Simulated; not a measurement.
# Phonons of PbS (Galena, Fm-3m) against volume

Aim: how do the optical modes of PbS (Galena, Fm-3m) move with volume?

Method: DFT PBE, scalar-relativistic, plane waves, PAW; PAW set soft_1.

Most raw output is cut from this account.

The database entry behind the starting cell differs from later determinations by our own check (about 0.1 % short), so it need not match the best structure at ambient conditions.

In doubt: the program warns that the response may not be converged on this k-mesh (in some of the runs), which bears on the force constants and all frequencies.

### Step 1. Set-up

Symmetry: Fm-3m, No. 225, cubic system. Conventional cell: a = 5.931 Å, b = 5.931 Å, c = 5.931 Å, α = 90.00°, β = 90.00°, γ = 90.00°. S has 6 Pb at 2.97 Å nearest. Nearest to Pb lie 6 S at 2.97 Å. Farther neighbours and most contacts between anions are not listed.

### Step 2. Bringing the structure to rest

Harmonic phonons are second derivatives at a point where the forces vanish, and they are wanted at zero stress, so atoms and cell are relaxed first.

File input.yaml:

```yaml
crystal:
  lattice:
    - [0.0, 2.96575, 2.96575]
    - [2.96575, 0.0, 2.96575]
    - [2.96575, 2.96575, 0.0]
  atoms:
    - { symbol: S, position: [0.5, 0.5, 0.5] }
    - { symbol: Pb, position: [0.0, 0.0, 0.0] }
kpoints:
  mp_grid: { grid: [10, 10, 10] }
hamiltonian:
  xc: pbe
  pseudopotentials: { kind: paw, paw: { folder: soft_1 } }
scf:
  occupations: { method: gaussian, width: 0.02 }
output:
  forces: true
  stress: true
  eigenvalues: true
  write_density: true
  write_potential: true
  elf: true
  volumetric_format: npy
relax:
  adjacent_minimum: "off"
  f_tol: 0.005
  max_steps: 80
  cell: { stress_tol: 0.05 }
```

On the command line:

```console
$ dft run input.yaml --threads 4 --pin off --max-ram 10240MiB --backend cpu --events-out ev --progress --plain --runs-dir out
```

The job ended after 3.1 s (4 threads of Intel Xeon Platinum 8488C (Sapphire Rapids), shared host; peak memory 0.42 GiB; 9.9 s of CPU time).

The steps of the relaxation:

| step | energy less that of the first step (eV) | largest force component (eV/Å) | pressure (GPa) | volume (Å³) |
| --- | --- | --- | --- | --- |
| 1 | 0.0000 | 0.0000 | 2.24 | 52.17 |
| 2 | -0.0093 | 0.0000 | -1.10 | 55.45 |
| 3 | -0.0137 | 0.0000 | -0.07 | 54.32 |
| 4 | -0.0137 | 0.0000 | 0.00 | 54.25 |
| 5* | -0.0140 | 0.0000 | 0.00 | 54.25 |

Relaxation steps marked * repeat the geometry before them on a plane-wave basis chosen anew for their cell, so energy and pressure can jump there.

The run keeps the 48 symmetry operations that it works with, so distortions that break them were not tested.

| conventional cell, symmetrised | before | after | change |
| --- | --- | --- | --- |
| a (Å) | 5.931 | 6.009 | +1.3 % |
| b (Å) | 5.931 | 6.009 | +1.3 % |
| c (Å) | 5.931 | 6.009 | +1.3 % |
| volume (Å³/atom) | 26.09 | 27.12 | +4.0 % |

Final coordinates:

```cif
data_structure
_symmetry_space_group_name_H-M 'P 1'
_symmetry_Int_Tables_number 1
_cell_length_a 4.2491
_cell_length_b 4.2491
_cell_length_c 4.2491
_cell_angle_alpha 60.000
_cell_angle_beta 60.000
_cell_angle_gamma 60.000
_cell_volume 54.25
loop_
_atom_site_label
_atom_site_type_symbol
_atom_site_fract_x
_atom_site_fract_y
_atom_site_fract_z
_atom_site_occupancy
S1 S 0.50000 0.50000 0.50000 1
Pb2 Pb 0.00000 0.00000 0.00000 1
```

Numbers from this step:

```yaml
pressure: -0.002191 GPa
gap_on_the_k_mesh: 0.5006 eV
volume_per_atom: 27.12 Å³
```

Electrostatic potential energy in the ac plane of the conventional cell at fractional y = 0.000, with atoms of S and Pb within 0.2 Å of it. With pseudopotentials it is smooth inside the atoms' cores, unlike the true potential.

Ten even steps from '_' (-34 eV) to '@' (11 eV), each cell a mean:
```
..__::##@@@@++__..__::%%@@%%++____
__..++%%@@@@%%==..::**@@@@@@##::__
==**%%@@@@@@@@%%##%%@@@@@@@@%%##++
%%@@@@@@@@@@@@@@@@@@@@@@@@@@@@@@%%
@@@@@@@@@@@@@@@@%%%%@@@@@@@@@@@@@@
##%%@@@@@@@@%%**==++##%%@@@@@@@@%%
..==%%@@@@%%++..____::##@@@@@@**::
..__++@@@@##::__..____++%%@@%%::__
::__++@@@@##..__....__==%%@@##....
__..##@@@@%%--______..**@@@@%%==__
++##@@@@@@%%**--..::++%%@@@@@@%%++
@@@@@@@@@@@@%%%%####%%@@@@@@@@@@@@
@@@@@@@@@@@@@@@@@@@@@@@@@@@@@@@@@@
##%%@@@@@@@@@@@@@@@@@@@@@@@@@@%%##
..--##@@@@@@@@##++++%%@@@@@@%%++::
____--%%@@@@##..____==%%@@@@**..__
..__..##@@@@++__::....##@@%%==__..
```
Columns run along a (6.0 Å; values clipped at the 3rd and 97th percentile), rows up along c (6.0 Å), edges of the conventional cell, whose origin can differ from the input's. Atoms in or near the plane, at fractional coordinates: S at (0.50, 0.00), S at (0.00, 0.50), Pb at (0.00, 0.00), Pb at (0.50, 0.50).

Valence density in the ac plane of the conventional cell at fractional y = 0.000, with atoms of S and Pb within 0.2 Å of it. It is the smooth field of the valence electrons, not physical close to the nuclei.

Ten steps, logarithmic in the rise over the least value, from '0' (0.0 e/Å³) to '9' (7.5 e/Å³), each cell a mean:
```
98632355455422579
87421245554321367
54210124443210235
22100012222100012
22100012221000122
43210124543201234
55421247876312345
45532368997422455
35532369998522454
55432358987422455
54321235664211245
33200023332100123
22100012221000012
33100023332100123
65311234554211246
88532345555322478
98632355345422589
```
Columns run along a (6.0 Å), rows up along c (6.0 Å), edges of the conventional cell, whose origin can differ from the input's. Atoms in or near the plane, at fractional coordinates: S at (0.50, 0.00), S at (0.00, 0.50), Pb at (0.00, 0.00), Pb at (0.50, 0.50).

ELF in the ac plane of the conventional cell at fractional y = 0.000, with atoms of S and Pb within 0.2 Å of it. It is the smooth field of the valence electrons, not physical close to the nuclei.

Ten even steps from '_' (0.02) to '@' (0.84), each cell a mean:
```
__::==----##@@**..==@@@@++::==--__
--====::::**@@@@%%@@@@%%==::--++--
====--....==##@@@@@@%%**::..::--==
::::..____..--==++++==::____..::::
++==--..____..::::::::..____::==++
@@@@##==....--======--::..::**%%@@
%%@@@@**::::====--==++--::==%%@@@@
::**@@##----==::__..====::++@@@@==
__++@@##----==..____--==::++@@%%..
++%%@@##::--==--..::====::==@@@@**
@@@@%%++::::==========--..--##@@@@
####++::__..::------::..__..==**##
--::::______::::----::..____..::--
----::..__::++######**==..__..::--
======::::++%%@@@@@@@@##--..--====
..--==--::##@@%%++**@@@@==::====::
__..==----##@@++__::%%@@++::==--__
```
Columns run along a (6.0 Å), rows up along c (6.0 Å), edges of the conventional cell, whose origin can differ from the input's. Atoms in or near the plane, at fractional coordinates: S at (0.50, 0.00), S at (0.00, 0.50), Pb at (0.00, 0.00), Pb at (0.50, 0.50).

In this step the volume went from 26.09 to 27.12 Å³/atom.

### Step 3. Tight relaxation

A first tight relaxation and response on 12×12×12 k points, not shown, drew a warning on the mesh, so the tight relaxation is repeated on 16×16×16 points.

File input.yaml:

```yaml
crystal:
  lattice:
    - [0.0, 3.0045684586, 3.0045684586]
    - [3.0045684586, 0.0, 3.0045684586]
    - [3.0045684586, 3.0045684586, 0.0]
  atoms:
    - { symbol: S, position: [0.5, 0.5, 0.5] }
    - { symbol: Pb, position: [0.0, 0.0, 0.0] }
kpoints:
  mp_grid: { grid: [16, 16, 16] }
hamiltonian:
  xc: pbe
  pseudopotentials: { kind: paw, paw: { folder: soft_1 } }
scf:
  occupations: { method: fixed }
output:
  forces: true
  stress: true
  eigenvalues: true
relax:
  adjacent_minimum: "off"
  f_tol: 0.001
  max_steps: 60
  cell: { stress_tol: 0.01 }
```

Elapsed: 2.8 s, on 4 threads; peak memory 0.48 GiB; 10 s of CPU time.

Little changed from the start: no atom moved by 0.005 Å and no cell edge by 0.1 %.

Numbers from this step:

```
pressure          : -8.43e-4 GPa
gap on the k-mesh : 0.5005 eV
```

The forces vanish by symmetry and the pressure is -0.001 GPa, within the tolerances set. The cell now holds 27.12 Å³/atom.

### Step 4. Modes at rest

The modes at rest are the reference of the series, and the response to a field gives the dielectric tensor and the Born charges.

input.yaml, the sections that differ from step 3:

```yaml
output:
  eigenvalues: true
phonons:
  method: dfpt
  dielectric: true
  rigid_motions: translations
  raman: true
# crystal, kpoints, hamiltonian, scf: as in step 3
# relax: removed
```

The job ended after 3.6 min (4 threads; peak memory 2.5 GiB).

This step gave:

- sum-rule residual before enforcement: 6.18e-5 eV/Å²
- miss of the charge sum rule: 3.78e-4 e
- estimated error of the dielectric tensor: 0.05913
- estimated error of the Born charges: 0.02715 e
- point group: m-3m
- highest optical mode at the zone centre (no LO-TO term): 43.09 cm⁻¹
- lowest optical zone-centre mode: 43.09 cm⁻¹
- mean high-frequency dielectric constant: 15.77
- largest Born charge (third of the trace): -4.397 e
- mean static dielectric constant: 355.9
- top of the zone-centre spectrum with the field: 204.7 cm⁻¹

Without the LO-TO term. Patterns of degenerate modes are one choice out of their space. Modes at Γ, with each element's share of the kinetic energy:

| mode | frequency (cm⁻¹) | symmetry | S % | Pb % |
| --- | --- | --- | --- | --- |
| 1 | 0.0 | acoustic | 13 | 87 |
| 2 | 0.0 | acoustic | 13 | 87 |
| 3 | 0.0 | acoustic | 13 | 87 |
| 4 | 43.1 | T1u | 87 | 13 |
| 5 | 43.1 | T1u | 87 | 13 |
| 6 | 43.1 | T1u | 87 | 13 |

Displacements in mode 6 (43.1 cm⁻¹), the largest set to 1:
```
S1   0.00  0.00  1.00
Pb2  0.00  0.00 -0.15
```

Optical modes at the zone centre, without and with the macroscopic field of the longitudinal modes; each column is sorted by frequency, so a row need not hold one and the same mode. Modes with and without the field, by row:

| rank among optical modes | no field (cm⁻¹) | q along (1, 0, 0) (cm⁻¹) |
| --- | --- | --- |
| 1 | 43.1 | 43.1 |
| 2 | 43.1 | 43.1 |
| 3 | 43.1 | 204.7 |

Born charge (rows field, columns displacement) (e), principal values of the symmetric part by kind of site:

| atom | atoms with these values | low | middle | high | mean |
| --- | --- | --- | --- | --- | --- |
| S1 | 1 | -4.40 | -4.40 | -4.40 | -4.40 |
| Pb2 | 1 | 4.40 | 4.40 | 4.40 | 4.40 |

In full for Pb2:

```
4.40 0.00 0.00
0.00 4.40 0.00
0.00 0.00 4.40
```

High-frequency dielectric tensor:

```
15.77  0.00  0.00
 0.00 15.77  0.00
 0.00  0.00 15.77
```

Static dielectric tensor (ions relaxed, fixed cell):

```
355.9   0.0   0.0
  0.0 355.9   0.0
  0.0   0.0 355.9
```

Transverse modes. Lines of the infrared spectrum (strongest = 100):

| position (cm⁻¹) | label | relative intensity |
| --- | --- | --- |
| 43 | T1u | 100 |

Before it was imposed, the acoustic sum rule was missed by 6.2e-5 eV/Å² and the charge sum rule by 3.8e-4 e. Small misses are needed for a sound result but don't prove that mesh and cutoff are converged. The lowest optical mode is real, 43.1 cm⁻¹.

### Step 5. Ground state of a member: 1.06 times the volume at rest

The cell is set to 1.06 times the volume at rest; symmetry leaves nothing else free, so this is a single point.

input.yaml, the sections that differ from step 4:

```yaml
crystal:
  lattice:
    - [0.0, 3.0634965262, 3.0634965262]
    - [3.0634965262, 0.0, 3.0634965262]
    - [3.0634965262, 3.0634965262, 0.0]
  atoms:
    - { symbol: S, position: [0.5, 0.5, 0.5] }
    - { symbol: Pb, position: [0.0, 0.0, 0.0] }
scf:
  occupations: { method: gaussian, width: 0.02 }
output:
  forces: true
  stress: true
  eigenvalues: true
# kpoints, hamiltonian: as in step 4
# phonons: removed
```

It took 1.3 s on 4 threads; peak memory 0.44 GiB.

Numbers from this step:

- pressure: -2.711 GPa
- gap on the k-mesh: 0.6724 eV
- volume per atom: 28.75 Å³

The forces vanish by symmetry, at a pressure of -2.71 GPa.

### Step 6. Modes of this member: 1.06 times the volume at rest

The zone-centre modes follow for 1.06 times the volume at rest, with the response to a field.

input.yaml, as its differences from that of step 5:

```diff
@@ -14,6 +14,8 @@
 scf:
-  occupations: { method: gaussian, width: 0.02 }
+  occupations: { method: fixed }
 output:
-  forces: true
-  stress: true
   eigenvalues: true
+phonons:
+  method: dfpt
+  dielectric: true
+  rigid_motions: translations
```

Run time: 46 s. Hardware: 4 threads; peak memory 1.5 GiB; 2.8 min of CPU time.

This step gave:

| Property | Result |
| --- | --- |
| sum-rule residual before enforcement | 1.85e-4 eV/Å² |
| miss of the charge sum rule | 0.004199 e |
| estimated error of the dielectric tensor | 0.05213 |
| estimated error of the Born charges | 0.01894 e |
| highest optical mode at the zone centre (no LO-TO term) | -56.34 cm⁻¹ |
| lowest optical zone-centre mode | -56.34 cm⁻¹ |
| mean high-frequency dielectric constant | 14.53 |
| largest Born charge (third of the trace) | -4.374 e |
| top of the zone-centre spectrum with the field | 193.4 cm⁻¹ |

Without the LO-TO term. Patterns of degenerate modes are one choice out of their space. Modes at Γ, with each element's share of the kinetic energy (negative means imaginary):

| mode | frequency (cm⁻¹) | symmetry | S % | Pb % |
| --- | --- | --- | --- | --- |
| 1 | -56.3 | T1u | 87 | 13 |
| 2 | -56.3 | T1u | 87 | 13 |
| 3 | -56.3 | T1u | 87 | 13 |
| 4 | 0.0 | acoustic | 13 | 87 |
| 5 | 0.0 | acoustic | 13 | 87 |
| 6 | 0.0 | acoustic | 13 | 87 |

Displacements in mode 1 (-56.3 cm⁻¹), the largest set to 1:
```
S1   0.00  0.00  1.00
Pb2  0.00  0.00 -0.15
```

The optical mode without the LO-TO term lies at -56.3 cm⁻¹.

Between step 4 and this run (volume ratio 1.06) the value for the mean high-frequency dielectric constant moves from 15.8 to 14.5 (-8 %).

### Step 7. Ground state of a member: 0.9 times the volume at rest

The cell is set to 0.9 times the volume at rest; symmetry leaves nothing else free, so this is a single point.

input.yaml, the sections that differ from step 6:

```yaml
crystal:
  lattice:
    - [0.0, 2.9008789521, 2.9008789521]
    - [2.9008789521, 0.0, 2.9008789521]
    - [2.9008789521, 2.9008789521, 0.0]
  atoms:
    - { symbol: S, position: [0.5, 0.5, 0.5] }
    - { symbol: Pb, position: [0.0, 0.0, 0.0] }
scf:
  occupations: { method: gaussian, width: 0.02 }
output:
  forces: true
  stress: true
  eigenvalues: true
# kpoints, hamiltonian: as in step 6
# phonons: removed
```

Wall time 0.98 s (4 threads); peak memory 0.45 GiB.

This step gave:

| Quantity | Value |
| --- | --- |
| pressure | 6.985 GPa |
| volume per atom | 24.41 Å³ |
| gap on the k-mesh | 0.09479 eV |

The forces vanish by symmetry, at a pressure of 6.99 GPa.

### Step 8. Zone-centre modes of the member: 0.9 times the volume at rest

The zone-centre modes follow for 0.9 times the volume at rest.

input.yaml, as its differences from that of step 7:

```diff
@@ -16,4 +16,4 @@
 output:
-  forces: true
-  stress: true
   eigenvalues: true
+phonons:
+  method: dfpt
```

Run time: 12 s. Hardware: 4 threads; peak memory 0.93 GiB; 42 s of CPU time.

Numbers from this step:

```
gap on the k-mesh                                       : 0.09477 eV
sum-rule residual before enforcement                    : 2.08e-5 eV/Å²
highest optical mode at the zone centre (no LO-TO term) : 111.0 cm⁻¹
lowest optical zone-centre mode                         : 111.0 cm⁻¹
```

Without the LO-TO term. Patterns of degenerate modes are one choice out of their space. Modes at Γ, with each element's share of the kinetic energy:

| mode | frequency (cm⁻¹) | symmetry | S % | Pb % |
| --- | --- | --- | --- | --- |
| 1 | 0.0 | acoustic | 13 | 87 |
| 2 | 0.0 | acoustic | 13 | 87 |
| 3 | 0.0 | acoustic | 13 | 87 |
| 4 | 111.0 | T1u | 87 | 13 |
| 5 | 111.0 | T1u | 87 | 13 |
| 6 | 111.0 | T1u | 87 | 13 |

The optical mode without the LO-TO term lies at 111.0 cm⁻¹.

### Step 9. The series together

The members are set side by side, also those not shown above.

Each row is one cell with its response, relaxed at fixed volume as far as symmetry leaves anything free; energies are extrapolated to zero smearing, and E0 is that at rest; imaginary frequencies occur in the series; shape and atoms are relaxed in each cell where symmetry leaves them free. State of the crystal along the series:

| volume ratio | V (Å³/atom) | pressure (GPa) | E - E0 (meV/atom) | gap on mesh (eV) | ε∞ | ε0 | largest Born charge in size, a third of the trace (e) | top mode with the field, highest of q along x, y and z (cm⁻¹) |
| --- | --- | --- | --- | --- | --- | --- | --- | --- |
| 0.9 | 24.41 | 6.985 | 53.87 | 0.09478 | - | - | - | - |
| 0.92 | 24.95 | 5.274 | 33.17 | 0.19 | 19.83 | 87.83 | 4.423 | 212.7 |
| 0.94 | 25.5 | 3.737 | 17.96 | 0.2777 | 18.21 | 103.5 | 4.424 | 212.9 |
| 0.96 | 26.04 | 2.356 | 7.689 | 0.3583 | 17.15 | 131.4 | 4.417 | 211 |
| 0.98 | 26.58 | 1.115 | 1.852 | 0.4325 | 16.37 | 188.1 | 4.407 | 208.1 |
| 0.99 | 26.85 | 0.5424 | 0.4542 | 0.4672 | 16.05 | 244.7 | 4.404 | 206.6 |
| 1 | 27.12 | -8.43e-4 | 0 | 0.5005 | 15.77 | 355.9 | 4.397 | 204.7 |
| 1.02 | 27.67 | -1.002 | 1.73 | 0.563 | 15.28 | 9476 | 4.389 | 201.1 |
| 1.04 | 28.21 | -1.902 | 6.677 | 0.6202 | 14.87 | - | 4.381 | 197.3 |
| 1.06 | 28.75 | -2.711 | 14.51 | 0.6724 | 14.53 | - | 4.374 | 193.4 |

Without the LO-TO term; each mode is tracked from rest by its pattern, and modes that stay within 0.3 cm⁻¹ of each other stand once; imaginary frequencies occur in the series; shape and atoms are relaxed in each cell where symmetry leaves them free. Optical modes along the series:

| V (Å³/atom) | mode 4 T1u (cm⁻¹) |
| --- | --- |
| 24.41 | 111 |
| 24.95 | 101.1 |
| 25.5 | 89.28 |
| 26.04 | 76.23 |
| 26.58 | 61.41 |
| 26.85 | 52.9 |
| 27.12 | 43.09 |
| 27.67 | 8.08 |
| 28.21 | -40.12 |
| 28.75 | -56.34 |

### Step 10. Outcome

```json
{"members": "10", "highest optical mode at the zone centre (no LO-TO term), at rest": "43.09 cm⁻¹", "bulk modulus at rest": "52.8 GPa"}
```

The series spans -2.7 to 7.0 GPa, and the slope at rest gives a bulk modulus of 53 GPa. ε∞ is 15.77 at rest, with d ln ε∞ / d ln V = -1.71. A mode is imaginary at volume ratio 1.04 and 1.06, where this structure is not a minimum. The gap on the mesh falls to 0.09 eV within the series; members under 0.15 eV ran without the field response. One k mesh and one cutoff serve the ground states and modes of all volumes; the field response picks its own mesh. These are harmonic frequencies at zero temperature: anharmonic shifts, linewidths and thermal expansion are left out. Spin-orbit coupling is left out, which can matter for the heavy elements here. Only the zone centre was solved, so an instability at another wavevector cannot show here.

[Logs are printed without paths, hosts, clocks, repeated set-up lines and the standing remarks that a program may print on its own settings, such as how far it seeks lower states.]

[Hosts, paths, dates, database ids (printed as entryN), source tags and the programs' standing remarks are cut or masked in the printed files.]
